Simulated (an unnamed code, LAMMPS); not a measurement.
## Charge trapping in a frame of Li+ triflate in fluoroethylene carbonate from 350 K (78 atoms)

Aim: add and remove one electron in a frame of Li+ triflate in fluoroethylene carbonate from 350 K (78 atoms), with atoms held and relaxed, and read trapping energy and localisation.

Main program and level: unnamed code; Kohn-Sham DFT, PBE+D4, PAW (set soft_2), plane waves.

## (1) The starting structure

The cell holds 78 atoms: 12 F, 20 C, 24 O, 18 H, 2 S and 2 Li. Cell: a = 10.025 Å, b = 10.025 Å, c = 10.025 Å, α = 90.0°, β = 90.0°, γ = 90.0°. 6 fluoroethylene carbonate, 2 Li+, 2 triflate placed at random, at 1.56 g/cm³; overlaps pushed apart, then 10 ps at 550 K with Joung-Cheatham ions (J. Phys. Chem. B 112, 9020 (2008)); MMFF94 bonds, angles, torsions, charges and radii (Halgren, J. Comput. Chem. 17, 490 (1996)) in harmonic and 12-6 forms; charges of ions scaled by 0.8. Snapshot after 30 ps at 350 K and fixed volume.

Limits known from the start: The network of contacts between molecules at the start is that of the classical potential that made the cell, and needn't be the one that DFT or experiment would give. The Brillouin zone is sampled at Γ only, in a cell whose shortest periodic width is 10 Å. The liquid is relaxed first, so the results are those of a frozen frame at zero temperature.

## (2) Single point at the start

The forces at the start show how far the geometry lies from a minimum of this functional.

File input.yaml:

```yaml
crystal:
  lattice:
    - [10.02494, 0.0, 0.0]
    - [0.0, 10.02494, 0.0]
    - [0.0, 0.0, 10.02494]
  atoms:
    - { symbol: F, position: [0.18953, 0.99858, 0.07893] }
    - { symbol: C, position: [0.21755, 0.13044, 0.09891] }
    - { symbol: C, position: [0.34551, 0.17722, 0.17401] }
    - { symbol: O, position: [0.44063, 0.16589, 0.06211] }
    - { symbol: C, position: [0.37258, 0.16923, 0.94884] }
    - { symbol: O, position: [0.42998, 0.17198, 0.83887] }
    - { symbol: O, position: [0.23951, 0.18021, 0.96605] }
    - { symbol: H, position: [0.12975, 0.16984, 0.14213] }
    - { symbol: H, position: [0.34391, 0.28181, 0.19831] }
    - { symbol: H, position: [0.38743, 0.12652, 0.26355] }
    - { symbol: F, position: [0.48317, 0.51038, 0.56947] }
    - { symbol: C, position: [0.45327, 0.40189, 0.63379] }
    - { symbol: C, position: [0.4059, 0.28805, 0.55188] }
    - { symbol: O, position: [0.51736, 0.22746, 0.50398] }
    - { symbol: C, position: [0.60878, 0.24505, 0.60534] }
    - { symbol: O, position: [0.72154, 0.19219, 0.61054] }
    - { symbol: O, position: [0.56772, 0.34557, 0.6899] }
    - { symbol: H, position: [0.38684, 0.43078, 0.71003] }
    - { symbol: H, position: [0.34969, 0.21913, 0.61543] }
    - { symbol: H, position: [0.34262, 0.32513, 0.46697] }
    - { symbol: F, position: [0.65575, 0.93016, 0.97416] }
    - { symbol: C, position: [0.72147, 0.0455, 0.94367] }
    - { symbol: C, position: [0.81154, 0.08206, 0.05621] }
    - { symbol: O, position: [0.93945, 0.03248, 0.01176] }
    - { symbol: C, position: [0.93136, 0.01292, 0.8793] }
    - { symbol: O, position: [0.03137, 0.00855, 0.81082] }
    - { symbol: O, position: [0.8024, 0.02125, 0.83165] }
    - { symbol: H, position: [0.65421, 0.12813, 0.92463] }
    - { symbol: H, position: [0.81897, 0.18935, 0.07639] }
    - { symbol: H, position: [0.78337, 0.03909, 0.15126] }
    - { symbol: F, position: [0.31327, 0.91569, 0.48592] }
    - { symbol: C, position: [0.24621, 0.9265, 0.5996] }
    - { symbol: C, position: [0.19042, 0.79327, 0.63426] }
    - { symbol: O, position: [0.28388, 0.74479, 0.71932] }
    - { symbol: C, position: [0.36911, 0.84323, 0.74996] }
    - { symbol: O, position: [0.46728, 0.82896, 0.8208] }
    - { symbol: O, position: [0.34133, 0.95948, 0.69261] }
    - { symbol: H, position: [0.17032, 0.99856, 0.59093] }
    - { symbol: H, position: [0.09251, 0.78476, 0.68434] }
    - { symbol: H, position: [0.18249, 0.72998, 0.55096] }
    - { symbol: F, position: [0.68074, 0.70496, 0.45871] }
    - { symbol: C, position: [0.73281, 0.83303, 0.46734] }
    - { symbol: C, position: [0.84121, 0.84107, 0.55891] }
    - { symbol: O, position: [0.949, 0.79256, 0.47826] }
    - { symbol: C, position: [0.91605, 0.83242, 0.35426] }
    - { symbol: O, position: [0.99461, 0.84455, 0.25993] }
    - { symbol: O, position: [0.7872, 0.85777, 0.33808] }
    - { symbol: H, position: [0.65108, 0.8994, 0.50651] }
    - { symbol: H, position: [0.87102, 0.9489, 0.57548] }
    - { symbol: H, position: [0.82275, 0.79028, 0.65194] }
    - { symbol: F, position: [0.11792, 0.3455, 0.71608] }
    - { symbol: C, position: [0.99412, 0.34328, 0.65289] }
    - { symbol: C, position: [0.97502, 0.44807, 0.5477] }
    - { symbol: O, position: [0.0459, 0.39175, 0.43561] }
    - { symbol: C, position: [0.04807, 0.25893, 0.46216] }
    - { symbol: O, position: [0.10032, 0.17465, 0.38636] }
    - { symbol: O, position: [0.98698, 0.23087, 0.5777] }
    - { symbol: H, position: [0.92487, 0.35819, 0.7323] }
    - { symbol: H, position: [0.87201, 0.45737, 0.51348] }
    - { symbol: H, position: [0.02323, 0.54098, 0.56194] }
    - { symbol: O, position: [0.93258, 0.5846, 0.79828] }
    - { symbol: S, position: [0.86203, 0.64793, 0.90731] }
    - { symbol: O, position: [0.73919, 0.71785, 0.86495] }
    - { symbol: O, position: [0.94923, 0.74216, 0.98075] }
    - { symbol: C, position: [0.80783, 0.52094, 0.02558] }
    - { symbol: F, position: [0.67564, 0.51784, 0.03276] }
    - { symbol: F, position: [0.8557, 0.54124, 0.14895] }
    - { symbol: F, position: [0.85212, 0.39787, 0.98962] }
    - { symbol: O, position: [0.45298, 0.6815, 0.08926] }
    - { symbol: S, position: [0.33056, 0.62494, 0.13601] }
    - { symbol: O, position: [0.29984, 0.50012, 0.07411] }
    - { symbol: O, position: [0.22558, 0.72618, 0.14496] }
    - { symbol: C, position: [0.37701, 0.58534, 0.31543] }
    - { symbol: F, position: [0.47372, 0.48673, 0.30425] }
    - { symbol: F, position: [0.27592, 0.53312, 0.39471] }
    - { symbol: F, position: [0.43202, 0.68774, 0.38001] }
    - { symbol: Li, position: [0.57569, 0.7634, 0.96299] }
    - { symbol: Li, position: [0.07617, 0.84012, 0.09499] }
kpoints:
  mp_grid: { grid: [1, 1, 1] }
hamiltonian:
  xc: pbe
  dispersion: d4
scf:
  occupations: { method: gaussian, width: 0.025 }
output:
  forces: true
```

On the command line:

```bash
> dft run input.yaml --threads 4 --pin off --max-ram 8192MiB --backend cpu --events-out ev --progress --plain --runs-dir out
```

Numbers of over 12 decimals in the logs are rounded to 6 here.

The log of the run:

```text
[...]
Pseudopotentials: kind: paw
Pseudopotential: F, paw, valence charge 7, recommended cutoff 420 eV (normal), F.paw
Pseudopotential: C, paw, valence charge 4, recommended cutoff 420 eV (normal), C.paw
Pseudopotential: O, paw, valence charge 6, recommended cutoff 420 eV (normal), O.paw
Pseudopotential: H, paw, valence charge 1, recommended cutoff 420 eV (normal), H.paw
Pseudopotential: S, paw, valence charge 6, recommended cutoff 420 eV (normal), S.paw
Pseudopotential: Li, paw, valence charge 3, recommended cutoff 420 eV (normal), Li.paw
[... 5 lines on functional and potentials left out ...]
Crystal: 78 atoms, lattice volume = 1007.501 Å³
Basis set: ecut = 420 eV, 19597 PW (Γ), exchange–correlation on 144×144×144 points (8 copies of the dense FFT grid, shifted against one another)
Bands: 250, of which v1, the nominal top of the filled ones, is band 172 counted from 1 (171 counted from 0)
Symmetry: 1 space group operations
Space group: P1 (ITA 1), of the structure as read, at distance tolerance 1.0e-4 Å
k-points: 1
[... 13 lines on functional and potentials left out ...]
Initial density: superposition of atomic densities (neutral atoms: chi_scale 0, normalization atom), corrected by the library's trained network
Initial wavefunctions: pseudopotential atomic-orbital guess
[...]
SCF iter   1: F=—  HF=-30821.534416 eV  |F-HF|=—  |Δ(HF+E_count)|=         —  Δρ=6.09e-3  dr2=3.92e-1  ethr=1.77e-3  ⟨swp⟩=6.0  Hψ=1156  notcnv=0  defer=17
preconditioner: auto → Resta (q_TF=auto, 2.281 Å⁻¹)  ε∞=2.5  [insulator: Δε(μ)=4.879 eV  Ē_g=17.458 eV  σ=0.025 eV  W_gap=1.00  n_scr=202 (ndim 8)  ℏωp=21.4 eV  f_vac=0.323  D(μ)=0.00/eV (n_scr^D=0)  ε∞_Penn≈2.5]
SCF iter   2: F=—  HF=-30821.433563 eV  |F-HF|=—  |Δ(HF+E_count)|=   1.01e-1  Δρ=3.23e-3  dr2=8.45e-2  ethr=1.14e-4  ⟨swp⟩=2.0  Hψ=376  notcnv=0  defer=71
SCF iter   3: F=—  HF=-30821.425016 eV  |F-HF|=—  |Δ(HF+E_count)|=   8.55e-3  Δρ=1.46e-3  dr2=2.78e-2  ethr=2.46e-5  ⟨swp⟩=2.0  Hψ=330  notcnv=0  defer=21
automatic band count: iteration 3 solves 200 bands in place of 250: the levels show a gap, and the empty bands left out lie too high to hold charge; the band table lists the bands solved (type scf.n_extra_bands for more)
SCF iter   4: F=—  HF=-30821.418862 eV  |F-HF|=—  |Δ(HF+E_count)|=   6.15e-3  Δρ=5.01e-4  dr2=3.52e-3  ethr=8.07e-6  ⟨swp⟩=2.0  Hψ=330  notcnv=0  defer=21
SCF iter   5: F=—  HF=-30821.417951 eV  |F-HF|=—  |Δ(HF+E_count)|=   9.11e-4  Δρ=3.06e-4  dr2=9.50e-4  ethr=1.02e-6  ⟨swp⟩=2.0  Hψ=380  notcnv=0  defer=21
[...]
SCF iter   9: F=—  HF=-30821.419162 eV  |F-HF|=—  |Δ(HF+E_count)|=   3.81e-7  Δρ=6.70e-6  dr2=4.04e-7  ethr=1.14e-9  ⟨swp⟩=2.0  Hψ=323  notcnv=0  defer=21
SCF iter  10: F=-30821.419162 eV  HF=-30821.419162 eV  |F-HF|=5.83e-8  |Δ(HF+E_count)|=   5.41e-8  Δρ=3.40e-6  dr2=9.98e-8  ethr=2.91e-11  ⟨swp⟩=5.0  Hψ=692  notcnv=0
SCF 1 converged in 10 iterations: F = -30821.419162 eV  dr2 = 9.98e-8
[...]
SCF converged after 10 iterations
Free energy (F): -30821.419162 eV
Harris-Foulkes:  -30821.419162 eV  (|F-HF|=5.83e-8)
Internal energy: -30821.419162 eV  (E = F + TS)
E sigma→0 (E₀):  -30821.419162 eV
Fermi energy:    2.125843 eV
--- Per-component energies (eV) ---
[...]
Σ components = -30821.419162   (vs F -30821.419162, Δ=0.00e0)
--- Forces (eV/Å), atoms counted from 1 ---
  atom   1  F      1.10019628    -1.07168171     0.62429131
  atom   2  C      0.12738026     1.42685208    -0.05897620
  atom   3  C      0.54506720    -1.44168708    -0.89308100
  atom   4  O      0.31265882    -0.31313525     1.21583258
[...]
atom  78  Li     0.02009751    -0.52537672    -0.08359378
  max |Σ_I F_I| component: 2.01e-4 eV/Å
```

The job ended after 16 s (4 threads of Intel Xeon at 2.50GHz (Skylake/Cascade Lake), shared host; peak memory 1.2 GiB; 50 s of CPU time).

In the SCF lines HF is the Harris–Foulkes energy and dr2 the Hartree energy of the density residual, in eV; the loop may stop once dr2 is under the threshold and the program's other checks hold. Hψ counts applications of the Hamiltonian.

The r.m.s. force at the start is 1.1 eV/Å.

## (3) Relaxation

With the cell held, the atoms are moved downhill towards a nearby minimum.

File input.yaml:

```yaml
crystal:
  lattice:
    - [10.02494, 0.0, 0.0]
    - [0.0, 10.02494, 0.0]
    - [0.0, 0.0, 10.02494]
  atoms:
    [... the 78 atom lines of step 2 ...]
kpoints:
  mp_grid: { grid: [1, 1, 1] }
hamiltonian:
  xc: pbe
  dispersion: d4
scf:
  occupations: { method: gaussian, width: 0.025 }
output:
  forces: true
relax:
  f_tol: 0.06
  max_steps: 150
```

The log of the run:

```text
[...]
Crystal: 78 atoms, lattice volume = 1007.501 Å³
Basis set: ecut = 420 eV, 19597 PW (Γ), exchange–correlation on 144×144×144 points (8 copies of the dense FFT grid, shifted against one another)
Bands: 250, of which v1, the nominal top of the filled ones, is band 172 counted from 1 (171 counted from 0)
Symmetry: 1 space group operations
[...]
k-points: 1
[...]
SCF iter   1: F=—  HF=-30821.534417 eV  |F-HF|=—  |Δ(HF+E_count)|=         —  Δρ=6.09e-3  dr2=3.92e-1  ethr=1.77e-3  ⟨swp⟩=6.0  Hψ=1156  notcnv=0  defer=17
[...]
SCF iter   6: F=—  HF=-30821.419188 eV  |F-HF|=—  |Δ(HF+E_count)|=   2.26e-4  Δρ=1.14e-4  dr2=1.36e-4  ethr=2.79e-7  ⟨swp⟩=2.0  Hψ=319  notcnv=0  defer=71
SCF iter   7: F=-30821.419157 eV  HF=-30821.419163 eV  |F-HF|=6.96e-6  |Δ(HF+E_count)|=   2.43e-5  Δρ=4.03e-5  dr2=1.61e-5  ethr=2.62e-8  ⟨swp⟩=2.0  Hψ=755  notcnv=0
SCF 1 converged in 7 iterations: F = -30821.419157 eV  dr2 = 1.61e-5
[...]
relax step   1: F+E_penalty+E_count = -30821.41915653 eV  Δ(F+E_penalty+E_count) = +0.000e0 eV  max|allowed force component| = 4.001e0 eV/Å  Δτ_max = 0.0000 Å  (7 SCF iters, dr2 threshold 9.00e-5 eV, accepted)
[... from here on, the SCF cycles and remarks between the steps are left out ...]
relax step   2: F+E_penalty+E_count = -30824.46878987 eV  Δ(F+E_penalty+E_count) = -3.050e0 eV  max|allowed force component| = 2.155e0 eV/Å  Δτ_max = 0.1929 Å  (7 SCF iters, dr2 threshold 1.00e-4 eV, accepted)
relax step   3: F+E_penalty+E_count = -30825.41464067 eV  Δ(F+E_penalty+E_count) = -9.459e-1 eV  max|allowed force component| = 8.447e-1 eV/Å  Δτ_max = 0.1936 Å  (7 SCF iters, dr2 threshold 1.00e-4 eV, accepted)
relax step   4: F+E_penalty+E_count = -30825.74388609 eV  Δ(F+E_penalty+E_count) = -3.292e-1 eV  max|allowed force component| = 5.330e-1 eV/Å  Δτ_max = 0.1811 Å  (7 SCF iters, dr2 threshold 1.00e-4 eV, accepted)
relax step   5: F+E_penalty+E_count = -30825.95317665 eV  Δ(F+E_penalty+E_count) = -2.093e-1 eV  max|allowed force component| = 5.718e-1 eV/Å  Δτ_max = 0.1825 Å  (7 SCF iters, dr2 threshold 4.37e-5 eV, accepted)
relax step   6: F+E_penalty+E_count = -30826.08587748 eV  Δ(F+E_penalty+E_count) = -1.327e-1 eV  max|allowed force component| = 6.829e-1 eV/Å  Δτ_max = 0.1923 Å  (7 SCF iters, dr2 threshold 1.00e-4 eV, accepted)
relax step   7: F+E_penalty+E_count = -30826.17188304 eV  Δ(F+E_penalty+E_count) = -8.601e-2 eV  max|allowed force component| = 6.559e-1 eV/Å  Δτ_max = 0.1935 Å  (6 SCF iters, dr2 threshold 1.00e-4 eV, accepted)
relax step   8: F+E_penalty+E_count = -30826.23345596 eV  Δ(F+E_penalty+E_count) = -6.157e-2 eV  max|allowed force component| = 5.546e-1 eV/Å  Δτ_max = 0.1949 Å  (6 SCF iters, dr2 threshold 1.00e-4 eV, accepted)
relax step   9: F+E_penalty+E_count = -30826.28124533 eV  Δ(F+E_penalty+E_count) = -4.779e-2 eV  max|allowed force component| = 3.284e-1 eV/Å  Δτ_max = 0.1917 Å  (6 SCF iters, dr2 threshold 1.00e-4 eV, accepted)
relax step  10: F+E_penalty+E_count = -30826.31634928 eV  Δ(F+E_penalty+E_count) = -3.510e-2 eV  max|allowed force component| = 2.064e-1 eV/Å  Δτ_max = 0.1926 Å  (6 SCF iters, dr2 threshold 3.78e-5 eV, accepted)
relax step  11: F+E_penalty+E_count = -30826.34450631 eV  Δ(F+E_penalty+E_count) = -2.816e-2 eV  max|allowed force component| = 2.505e-1 eV/Å  Δτ_max = 0.1963 Å  (7 SCF iters, dr2 threshold 1.49e-5 eV, accepted)
relax step  12: F+E_penalty+E_count = -30826.36599892 eV  Δ(F+E_penalty+E_count) = -2.149e-2 eV  max|allowed force component| = 2.964e-1 eV/Å  Δτ_max = 0.1956 Å  (7 SCF iters, dr2 threshold 2.48e-5 eV, accepted)
relax step  13: F+E_penalty+E_count = -30826.37867311 eV  Δ(F+E_penalty+E_count) = -1.267e-2 eV  max|allowed force component| = 4.021e-1 eV/Å  Δτ_max = 0.1951 Å  (6 SCF iters, dr2 threshold 8.79e-5 eV, accepted)
relax step  14: F+E_penalty+E_count = -30826.39256570 eV  Δ(F+E_penalty+E_count) = -1.389e-2 eV  max|allowed force component| = 2.584e-1 eV/Å  Δτ_max = 0.0821 Å  (5 SCF iters, dr2 threshold 1.00e-4 eV, accepted)
relax step  15: F+E_penalty+E_count = -30826.40736984 eV  Δ(F+E_penalty+E_count) = -1.480e-2 eV  max|allowed force component| = 1.682e-1 eV/Å  Δτ_max = 0.1488 Å  (6 SCF iters, dr2 threshold 2.76e-5 eV, accepted)
relax step  16: F+E_penalty+E_count = -30826.41307854 eV  Δ(F+E_penalty+E_count) = -5.709e-3 eV  max|allowed force component| = 1.046e-1 eV/Å  Δτ_max = 0.1403 Å  (7 SCF iters, dr2 threshold 1.17e-5 eV, accepted)
relax step  17: F+E_penalty+E_count = -30826.41652215 eV  Δ(F+E_penalty+E_count) = -3.444e-3 eV  max|allowed force component| = 8.266e-2 eV/Å  Δτ_max = 0.0734 Å  (7 SCF iters, dr2 threshold 4.23e-6 eV, accepted)
relax step  18: F+E_penalty+E_count = -30826.41913246 eV  Δ(F+E_penalty+E_count) = -2.610e-3 eV  max|allowed force component| = 5.412e-2 eV/Å  Δτ_max = 0.0551 Å  (8 SCF iters, accepted)
SCF converged after 8 iterations
Free energy (F): -30826.419132 eV
[...]
Internal energy: -30826.419132 eV  (E = F + TS)
E sigma→0 (E₀):  -30826.419132 eV
Fermi energy:    2.139845 eV
[...]
Σ components = -30826.419132   (vs F -30826.419132, Δ=0.00e0)
--- Forces (eV/Å), atoms counted from 1 ---
  atom   1  F      0.00437930     0.01220341    -0.00240831
  atom   2  C      0.00164998    -0.00107058    -0.00137337
  atom   3  C      0.00443911     0.00347157    -0.00080408
  atom   4  O     -0.00589521     0.00450205     0.00278534
[...]
atom  78  Li     0.00128723    -0.00322973     0.00805831
  max |Σ_I F_I| component: 1.53e-4 eV/Å
--- Relaxed structure (18 steps of the walk, 18 accepted, 0 SCFs on fresh bases) ---
  F+E_penalty+E_count = -30826.41913246 eV   max|allowed force component| = 5.412e-2 eV/Å
  atoms:
    - { symbol: F, position: [0.207680, 0.960970, 0.125659] }
    - { symbol: C, position: [0.214577, 0.100557, 0.135170] }
    - { symbol: C, position: [0.334750, 0.140623, 0.218553] }
    - { symbol: O, position: [0.436488, 0.165073, 0.119600] }
[...]
- { symbol: Li, position: [0.067143, 0.776287, 0.109895] }
```

It took 4.4 min on 4 threads; peak memory 1.2 GiB; 13 min of CPU time.

The program notes that the dispersion model switches parameters near this geometry.

The relaxation converged after 18 steps, 5.00 eV below its start, with a largest force component of 0.054 eV/Å.

(Continued in part 2 of 5.)

[Logs are printed without paths, hosts, clocks, repeated set-up lines and the standing remarks that a program may print on its own settings, such as how far it seeks lower states.]

[Hosts, paths, dates, database ids (printed as entryN), source tags and the programs' standing remarks are cut or masked in the printed files.]

[The MMFF94 radii named for the starting cell were scaled by 0.96; in molecules described by MMFF94, hydrogen bound to N, O or S took a small fixed 12-6 site in their place.]
